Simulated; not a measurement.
**Y3Al2 (P4_2/mnm) as a reference phase**

Aim: the relaxed structure and energy per atom of Y3Al2 (P4_2/mnm), a reference for formation energies.

Method: plane-wave PAW DFT, PBEsol; relaxation of a reference phase for chemical potentials; PAW set soft_1.

## (1) The structure

Symmetry: P4_2/mnm, No. 136, tetragonal system. The conventional cell has a = 8.236 Å, b = 8.236 Å, c = 7.678 Å, α = 90.00°, β = 90.00°, γ = 90.00°. Nearest to Y lie 4 Al at 3.32 Å and 8 Y at 3.53 to 3.67 Å. Nearest to Y lie 6 Al at 3.07 to 3.23 Å and 5 Y at 3.57 to 3.67 Å. Nearest to Y lie 6 Al at 3.11 to 3.14 Å and 4 Y at 3.53 Å. Nearest to Al lie 2 Al at 2.75 to 3.03 Å and 8 Y at 3.07 to 3.32 Å. Farther neighbours are not listed.

As a file:

```xyz
20
Lattice="8.2363 0.0000 0.0000 0.0000 8.2363 0.0000 0.0000 0.0000 7.6781" Properties=species:S:1:pos:R:3 pbc="T T T"
Y     4.1181    0.0000    1.9195
Y     4.1181    0.0000    5.7586
Y     0.0000    4.1181    1.9195
Y     0.0000    4.1181    5.7586
Y     6.9754    6.9754    0.0000
Y     5.3791    2.8572    3.8391
Y     2.8572    5.3791    3.8391
Y     1.2609    1.2609    0.0000
Y     5.7701    2.4662    0.0000
Y     1.6519    1.6519    3.8391
Y     6.5844    6.5844    3.8391
Y     2.4662    5.7701    0.0000
Al    5.0901    5.0901    1.5163
Al    7.2643    0.9720    5.3553
Al    0.9720    7.2643    5.3553
Al    3.1462    3.1462    1.5163
Al    0.9720    7.2643    2.3228
Al    7.2643    0.9720    2.3228
Al    5.0901    5.0901    6.1618
Al    3.1462    3.1462    6.1618
```

## (2) Reference phase

Cell and atoms are relaxed together, until forces and stress fall under their thresholds.

Input file pbesol/input.yaml:

```yaml
crystal:
  lattice:
    - [8.2362928, 0.0, 0.0]
    - [0.0, 8.2362928, 0.0]
    - [0.0, 0.0, 7.6781172]
  atoms:
    - { symbol: "Y", position: [0.5, 0.0, 0.25] }
    - { symbol: "Y", position: [0.5, 0.0, 0.75] }
    - { symbol: "Y", position: [0.0, 0.5, 0.25] }
    - { symbol: "Y", position: [0.0, 0.5, 0.75] }
    - { symbol: "Y", position: [0.84690466, 0.84690466, 0.0] }
    - { symbol: "Y", position: [0.65309534, 0.34690466, 0.5] }
    - { symbol: "Y", position: [0.34690466, 0.65309534, 0.5] }
    - { symbol: "Y", position: [0.15309534, 0.15309534, 0.0] }
    - { symbol: "Y", position: [0.70056446, 0.29943554, 0.0] }
    - { symbol: "Y", position: [0.20056446, 0.20056446, 0.5] }
    - { symbol: "Y", position: [0.79943554, 0.79943554, 0.5] }
    - { symbol: "Y", position: [0.29943554, 0.70056446, 0.0] }
    - { symbol: Al, position: [0.61801186, 0.61801186, 0.19748128] }
    - { symbol: Al, position: [0.88198814, 0.11801186, 0.69748128] }
    - { symbol: Al, position: [0.11801186, 0.88198814, 0.69748128] }
    - { symbol: Al, position: [0.38198814, 0.38198814, 0.19748128] }
    - { symbol: Al, position: [0.11801186, 0.88198814, 0.30251872] }
    - { symbol: Al, position: [0.88198814, 0.11801186, 0.30251872] }
    - { symbol: Al, position: [0.61801186, 0.61801186, 0.80251872] }
    - { symbol: Al, position: [0.38198814, 0.38198814, 0.80251872] }
basis:
  ecutwfc: 420
  xc_grid: 2
hamiltonian:
  xc: pbesol
  pseudopotentials: { kind: paw, paw: { folder: soft_1 }, xc_functional: pbe }
kpoints:
  mp_grid: { grid: [5, 5, 5] }
scf:
  occupations: { method: fermi_dirac, width: 0.05 }
  max_iter: 150
output:
  forces: true
  stress: true
relax:
  f_tol: 0.01
  max_steps: 60
  cell: {}
checkpoint:
  write: "../pbesol.run"
  compress: false
  write_wavefunctions: false
  write_every: 100000
```

On the command line:

```console
$ dft run input.yaml --threads 4 --pin off --max-ram 6594MiB --backend cpu --events-out ev --progress --plain --runs-dir out
```

Numbers of over 12 decimals in the logs are rounded to 6 here.

The program printed:

```text
[... repeated set-up lines and file paths are left out, and long positions are rounded to six places ...]
Engine: dft, aarch64-unknown-linux-gnu
Pseudopotentials: kind: paw
Pseudopotential: Y, paw, valence charge 11, recommended cutoff 420 eV (normal), soft_1/Y.paw
Pseudopotential: Al, paw, valence charge 3, recommended cutoff 420 eV (normal), soft_1/Al.paw
Functional definition: PBEsol
  exchange = pbesol_x
  correlation = pbesol_c
Crystal: 20 atoms, lattice volume = 520.857 Å³
Basis set: ecut = 420 eV, 10169 PW (Γ), exchange–correlation on 120×120×108 points (8 copies of the dense FFT grid, shifted against one another)
Bands: 98, of which v1, the nominal top of the filled ones, is band 78 counted from 1 (77 counted from 0)
Symmetry: 16 space group operations
Space group: P42/mnm (ITA 136), of the structure as read, at distance tolerance 8.0e-5 Å
k-points: 18 of 125
Non-local potential: Y, projectors of the file, l = 0: 3, l = 1: 2, l = 2: 2, l = 3: 1
Non-local potential: Al, projectors of the file, l = 0: 2, l = 1: 2, l = 2: 1
PAW form: soft (Blöchl's): semilocal exchange-correlation on the pseudo side does not see the compensation charge
PAW frozen core: Y, regenerated for the run's functional, and the local potential with it (the file was generated under x = pbe(κ = 0.804, μ = 0.219515), c = pbe(β = 0.066725))
PAW frozen core: Al, regenerated for the run's functional, and the local potential with it (the file was generated under x = pbe(κ = 0.804, μ = 0.219515), c = pbe(β = 0.066725))
PAW one-centre angular grid: Y, 590 points (default); XC on 64 Gauss nodes
PAW one-centre angular grid: Al, 110 points (default); XC on 64 Gauss nodes
Initial density: superposition of atomic densities (chi_scale 0.1, normalization cell, long waves kept (reshape's long-wave potential 0.00 eV rms))
Initial wavefunctions: pseudopotential atomic-orbital guess
Functional: x = pbesol(κ = 0.804, μ = 0.123457), c = pbesol(β = 0.046)
SCF iter   1: F=—  HF=-49745.758310 eV  |F-HF|=—  |Δ(HF+E_count)|=         —  Δρ=1.92e-2  dr2=4.03e0  ethr=3.10e-3  ⟨swp⟩=6.4  Hψ=7684  notcnv=0  defer=3
preconditioner: auto → Kerker (q_TF=auto, 2.232 Å⁻¹)  [metal: Δε(μ)=0.011 eV  Ē_g=3.473 eV  σ=0.050 eV  W_gap=0.05  n_scr=84 (ndim 8)  ℏωp=12.6 eV  f_vac=0.000  D(μ)=19.20/eV (n_scr^D=162)]
SCF iter   2: F=—  HF=-49744.981031 eV  |F-HF|=—  |Δ(HF+E_count)|=   7.77e-1  Δρ=1.18e-2  dr2=1.28e0  ethr=2.58e-3  ⟨swp⟩=1.1  Hψ=2043  notcnv=0  defer=16
SCF iter   3: F=—  HF=-49744.595610 eV  |F-HF|=—  |Δ(HF+E_count)|=   3.85e-1  Δρ=2.25e-3  dr2=3.46e-2  ethr=8.19e-4  ⟨swp⟩=3.1  Hψ=2602  notcnv=0  defer=41
SCF iter   4: F=—  HF=-49744.589184 eV  |F-HF|=—  |Δ(HF+E_count)|=   6.43e-3  Δρ=3.40e-4  dr2=1.24e-3  ethr=2.22e-5  ⟨swp⟩=2.0  Hψ=2248  notcnv=0  defer=41
SCF iter   5: F=—  HF=-49744.589053 eV  |F-HF|=—  |Δ(HF+E_count)|=   1.31e-4  Δρ=8.43e-5  dr2=1.08e-4  ethr=7.96e-7  ⟨swp⟩=2.0  Hψ=2276  notcnv=0  defer=41
SCF iter   6: F=—  HF=-49744.589044 eV  |F-HF|=—  |Δ(HF+E_count)|=   9.38e-6  Δρ=2.20e-5  dr2=3.56e-6  ethr=6.90e-8  ⟨swp⟩=2.0  Hψ=1990  notcnv=0  defer=41
SCF iter   7: F=—  HF=-49744.589057 eV  |F-HF|=—  |Δ(HF+E_count)|=   1.37e-5  Δρ=5.10e-6  dr2=3.27e-7  ethr=2.28e-9  ⟨swp⟩=2.0  Hψ=2385  notcnv=0  defer=41
SCF iter   8: F=-49744.589057 eV  HF=-49744.589057 eV  |F-HF|=2.56e-9  |Δ(HF+E_count)|=   3.29e-8  Δρ=1.24e-6  dr2=9.34e-9  ethr=6.41e-11  ⟨swp⟩=4.0  Hψ=5093  notcnv=0
SCF 1 converged in 8 iterations: F = -49744.589057 eV  dr2 = 9.34e-9
  greatest PAW one-centre occupation: 0.993 electrons in one spin orbital (limit 2), on the Y atom at site 3 (counted from 0), in its partial waves of l = 0
relax step   1: F+E_penalty+E_count = -49744.58905720 eV  Δ(F+E_penalty+E_count) = +0.000e0 eV  max|allowed force component| = 3.793e-2 eV/Å  Δτ_max = 0.0000 Å  P = -2.056 GPa  Ω = 520.857 Å³  (8 SCF iters, dr2 threshold 1.00e-7 eV, accepted)
[... the SCF cycles and remarks between the steps are left out from here to the last step ...]
relax step   2: F+E_penalty+E_count = -49744.67235955 eV  Δ(F+E_penalty+E_count) = -8.330e-2 eV  max|allowed force component| = 8.869e-2 eV/Å  Δτ_max = 0.0190 Å  P = +1.415 GPa  Ω = 491.763 Å³  energy of the carried Pulay correction = +1.934e-3 eV  (5 SCF iters, dr2 threshold 2.00e-6 eV, accepted)
relax step   3: F+E_penalty+E_count = -49744.72338152 eV  Δ(F+E_penalty+E_count) = -5.102e-2 eV  max|allowed force component| = 1.102e-2 eV/Å  Δτ_max = 0.0112 Å  P = -0.050 GPa  Ω = 502.832 Å³  energy of the carried Pulay correction = +1.185e-3 eV  (5 SCF iters, dr2 threshold 2.00e-6 eV, accepted)
relax step   4: F+E_penalty+E_count = -49744.72390633 eV  Δ(F+E_penalty+E_count) = -5.248e-4 eV  max|allowed force component| = 4.383e-3 eV/Å  Δτ_max = 0.0031 Å  P = -0.004 GPa  Ω = 502.374 Å³  energy of the carried Pulay correction = +1.216e-3 eV  (5 SCF iters, dr2 threshold 2.76e-8 eV, accepted)
Initial wavefunctions: pseudopotential atomic-orbital guess (no wavefunctions were taken with the density)
iter 1 solved again at ethr=1.57e-7 eV; its pass at ethr=3.10e-3 eV (dr2=2.45e-4 eV) is discarded
SCF iter   1: F=—  HF=-49744.723401 eV  |F-HF|=—  |Δ(HF+E_count)|=         —  Δρ=1.45e-5  dr2=1.22e-7  ethr=1.57e-7  ⟨swp⟩=3.2  Hψ=11814  notcnv=0
eigensolver tolerance schedule: the retry pair's looser diagonalisation over-reported the residual by 2013.80 of it (diagonalisation noise at 0.11 of the residual, at the tolerance the schedule requests for it); [...]
SCF iter   2: F=—  HF=-49744.722842 eV  |F-HF|=—  |Δ(HF+E_count)|=   5.59e-4  Δρ=7.63e-6  dr2=3.42e-8  ethr=7.80e-11  ⟨swp⟩=2.9  Hψ=3579  notcnv=0
SCF iter   3: F=—  HF=-49744.722842 eV  |F-HF|=—  |Δ(HF+E_count)|=   6.31e-8  Δρ=5.07e-7  dr2=1.37e-9  ethr=2.19e-11  ⟨swp⟩=3.0  Hψ=3384  notcnv=0
SCF iter   4: F=-49744.722842 eV  HF=-49744.722842 eV  |F-HF|=7.28e-11  |Δ(HF+E_count)|=  9.46e-11  Δρ=1.29e-7  dr2=1.32e-10  ethr=1.00e-12  ⟨swp⟩=4.0  Hψ=5141  notcnv=0
SCF 5 converged in 4 iterations: F = -49744.722842 eV  dr2 = 1.32e-10
relax step   5: F+E_penalty+E_count = -49744.72284239 eV  Δ(F+E_penalty+E_count) = +1.064e-3 eV  max|allowed force component| = 4.397e-3 eV/Å  Δτ_max = 0.0000 Å  P = -0.007 GPa  Ω = 502.374 Å³  stress off target by 2.37e-2 GPa  SCF on the basis re-selected at this cell (its energy is not comparable with the rows above)  (4 SCF iters)
basis re-selected at this cell: Δ(F+E_penalty+E_count) = +1.064e-3 eV, ΔP = -0.002 GPa vs the last step (what re-selecting the basis moved, of the pressure what is left beyond the Pulay correction that the steps carried, after the strain that the cell walked [...]
SCF converged after 4 iterations
Free energy (F): -49744.722842 eV
Harris-Foulkes:  -49744.722842 eV  (|F-HF|=7.28e-11)
Internal energy: -49744.537182 eV  (E = F + TS)
E sigma→0 (E₀):  -49744.630012 eV
Entropy (-TS):   -0.185660 eV (-9.283 meV/atom)
Fermi energy:    9.131618 eV
--- Per-component energies (eV) ---
  E_band       = -1330.313335
  E_kinetic    = 3969.779483
  E_local      = -7499.268104  (includes V_loc(G=0)·N_el)
  E_nonlocal   = 420.512755
  E_hartree    = 2485.465208
  E_xc         = -2423.932146
  E_vxc        = -2690.726670  (∫ρ·V_xc dr)
  E_paw        = -36819.871099  (= ΣΔE_a)
  E_vpaw       = -501.541583  (= ΣTr[D̂ρ^β])
  E_aug_tail   = 0.000259  (compensation charges beyond the density's cutoff)
  E_ewald      = -9879.161930
  E_core_change = 1.938392  (= ΣΔE_core)
  E_smearing   = -0.185660  (= −TS)
  E_closure    = -0.000000  (closes the sum)
  Σ components = -49744.722842   (vs F -49744.722842, Δ=0.00e0)
--- Forces (eV/Å), atoms counted from 1 ---
  atom   1  Y     -0.00000000     0.00000000    -0.00000000
  atom   2  Y     -0.00000000     0.00000000     0.00000000
  atom   3  Y      0.00000000     0.00000000     0.00000000
  atom   4  Y     -0.00000000     0.00000000     0.00000000
  atom   5  Y      0.00075057     0.00075057     0.00000000
  atom   6  Y     -0.00075057     0.00075057     0.00000000
  atom   7  Y      0.00075057    -0.00075057     0.00000000
  atom   8  Y     -0.00075057    -0.00075057     0.00000000
  atom   9  Y      0.00136709    -0.00136709     0.00000000
  atom  10  Y      0.00136709     0.00136709     0.00000000
  atom  11  Y     -0.00136709    -0.00136709     0.00000000
  atom  12  Y     -0.00136709     0.00136709     0.00000000
  atom  13  Al     0.00261105     0.00261105    -0.00439700
  atom  14  Al    -0.00261105     0.00261105    -0.00439700
  atom  15  Al     0.00261105    -0.00261105    -0.00439700
  atom  16  Al    -0.00261105    -0.00261105    -0.00439700
  atom  17  Al     0.00261105    -0.00261105     0.00439700
  atom  18  Al    -0.00261105     0.00261105     0.00439700
  atom  19  Al     0.00261105     0.00261105     0.00439700
  atom  20  Al    -0.00261105    -0.00261105     0.00439700
  max |Σ_I F_I| component: 1.65e-17 eV/Å
--- Stress (GPa, compression-positive) ---
        0.002033       0.000000       0.000000
        0.000000       0.002033       0.000000
        0.000000       0.000000      -0.023719
  P = ⅓ Tr σ = -0.0066 GPa (-0.066 kbar)
--- Relaxed structure (4 steps of the walk, 4 accepted, 1 SCFs on fresh bases) ---
  F+E_penalty+E_count = -49744.72284239 eV   max|allowed force component| = 4.397e-3 eV/Å   (the final SCF, on the basis selected at the relaxed cell)
  cell:  # Å, volume = 502.3737 Å³
    - [8.166035, 0, 0.0]
    - [0, 8.166035, 0.0]
    - [0.0, 0.0, 7.533632]
  atoms:
    - { symbol: Y, position: [0.500000, 0, 0.250000] }
    - { symbol: Y, position: [0.500000, 0, 0.750000] }
    - { symbol: Y, position: [0, 0.500000, 0.250000] }
    - { symbol: Y, position: [0, 0.500000, 0.750000] }
    - { symbol: Y, position: [0.848895, 0.848895, 0] }
    - { symbol: Y, position: [0.651105, 0.348895, 0.500000] }
    - { symbol: Y, position: [0.348895, 0.651105, 0.500000] }
    - { symbol: Y, position: [0.151105, 0.151105, 0] }
    - { symbol: Y, position: [0.700761, 0.299239, 0] }
    - { symbol: Y, position: [0.200761, 0.200761, 0.500000] }
    - { symbol: Y, position: [0.799239, 0.799239, 0.500000] }
    - { symbol: Y, position: [0.299239, 0.700761, 0] }
    - { symbol: Al, position: [0.619346, 0.619346, 0.196575] }
    - { symbol: Al, position: [0.880654, 0.119346, 0.696575] }
    - { symbol: Al, position: [0.119346, 0.880654, 0.696575] }
    - { symbol: Al, position: [0.380654, 0.380654, 0.196575] }
    - { symbol: Al, position: [0.119346, 0.880654, 0.303425] }
    - { symbol: Al, position: [0.880654, 0.119346, 0.303425] }
    - { symbol: Al, position: [0.619346, 0.619346, 0.803425] }
    - { symbol: Al, position: [0.380654, 0.380654, 0.803425] }
```

The job ended after 55 s (4 threads of Arm Neoverse V2, shared host; peak memory 1.8 GiB; 3.6 min of CPU time).

Step by step:

```csv
step,energy less that of the first step (eV),largest force component (eV/Å),pressure (GPa),volume (Å³)
1,0.0000,0.0379,-2.06,520.86
2,-0.0833,0.0887,1.42,491.76
3,-0.1343,0.0110,-0.05,502.83
4,-0.1348,0.0044,0.00,502.37
5*,-0.1338,0.0044,-0.01,502.37
```

Relaxation steps marked * repeat the geometry before them on a plane-wave basis chosen anew for their cell, so energy and pressure can jump there.

The run keeps the 16 symmetry operations that it works with, so distortions that break them were not tested.

```csv
"conventional cell, symmetrised",before,after,change
a (Å),8.236,8.166,-0.9 %
b (Å),8.236,8.166,-0.9 %
c (Å),7.678,7.534,-1.9 %
volume (Å³/atom),26.04,25.12,-3.5 %
```

The atoms that moved most (Å, as changes of fractional coordinates times the final cell):

```csv
atom,dx,dy,dz,length
Y7,0.016,-0.016,0.000,0.023
Y6,-0.016,0.016,0.000,0.023
Y8,-0.016,-0.016,0.000,0.023
Y5,0.016,0.016,0.000,0.023
Al16,-0.011,-0.011,-0.007,0.017
Al20,-0.011,-0.011,0.007,0.017
Al15,0.011,-0.011,-0.007,0.017
Al14,-0.011,0.011,-0.007,0.017
```

The relaxed structure:

```xyz
20
Lattice="8.1660 0.0000 0.0000 0.0000 8.1660 0.0000 0.0000 0.0000 7.5336" Properties=species:S:1:pos:R:3 pbc="T T T"
Y     4.0830    0.0000    1.8834
Y     4.0830    0.0000    5.6502
Y     0.0000    4.0830    1.8834
Y     0.0000    4.0830    5.6502
Y     6.9321    6.9321    0.0000
Y     5.3169    2.8491    3.7668
Y     2.8491    5.3169    3.7668
Y     1.2339    1.2339    0.0000
Y     5.7224    2.4436    0.0000
Y     1.6394    1.6394    3.7668
Y     6.5266    6.5266    3.7668
Y     2.4436    5.7224    0.0000
Al    5.0576    5.0576    1.4809
Al    7.1915    0.9746    5.2477
Al    0.9746    7.1915    5.2477
Al    3.1084    3.1084    1.4809
Al    0.9746    7.1915    2.2859
Al    7.1915    0.9746    2.2859
Al    5.0576    5.0576    6.0527
Al    3.1084    3.1084    6.0527
```

Numbers from this step:

| Item | Value |
| --- | --- |
| energy per atom on the program's zero | -2487.2315 eV |

The relaxation ends with a largest force component of 0.0044 eV/Å and a pressure of -0.01 GPa.

## (3) Summary of results

```yaml
formation_energy_from_y_hcp_and_al_fcc: -0.355 eV/atom
volume_per_atom_start_and_end: 26.04 and 25.12 Å³
cell_vectors_at_the_end_lengths: 8.166, 8.166, 7.534 Å
```

In words: The cell shrank by 3.5 % in volume. From the first step to the last the energy fell by 0.134 eV, across changes of basis, and the largest move was 0.023 Å (Y6 and 3 other atoms alike). The energy per atom is on the program's own zero and has a meaning only in differences between runs alike.

[Logs are printed without paths, hosts, clocks, repeated set-up lines and the standing remarks that a program may print on its own settings, such as how far it seeks lower states.]

[Elemental Th, Pa, Ac and Ra were run at their measured lattice, without relaxation.]

[Hosts, paths, dates, database ids (printed as entryN), source tags and the programs' standing remarks are cut or masked in the printed files.]
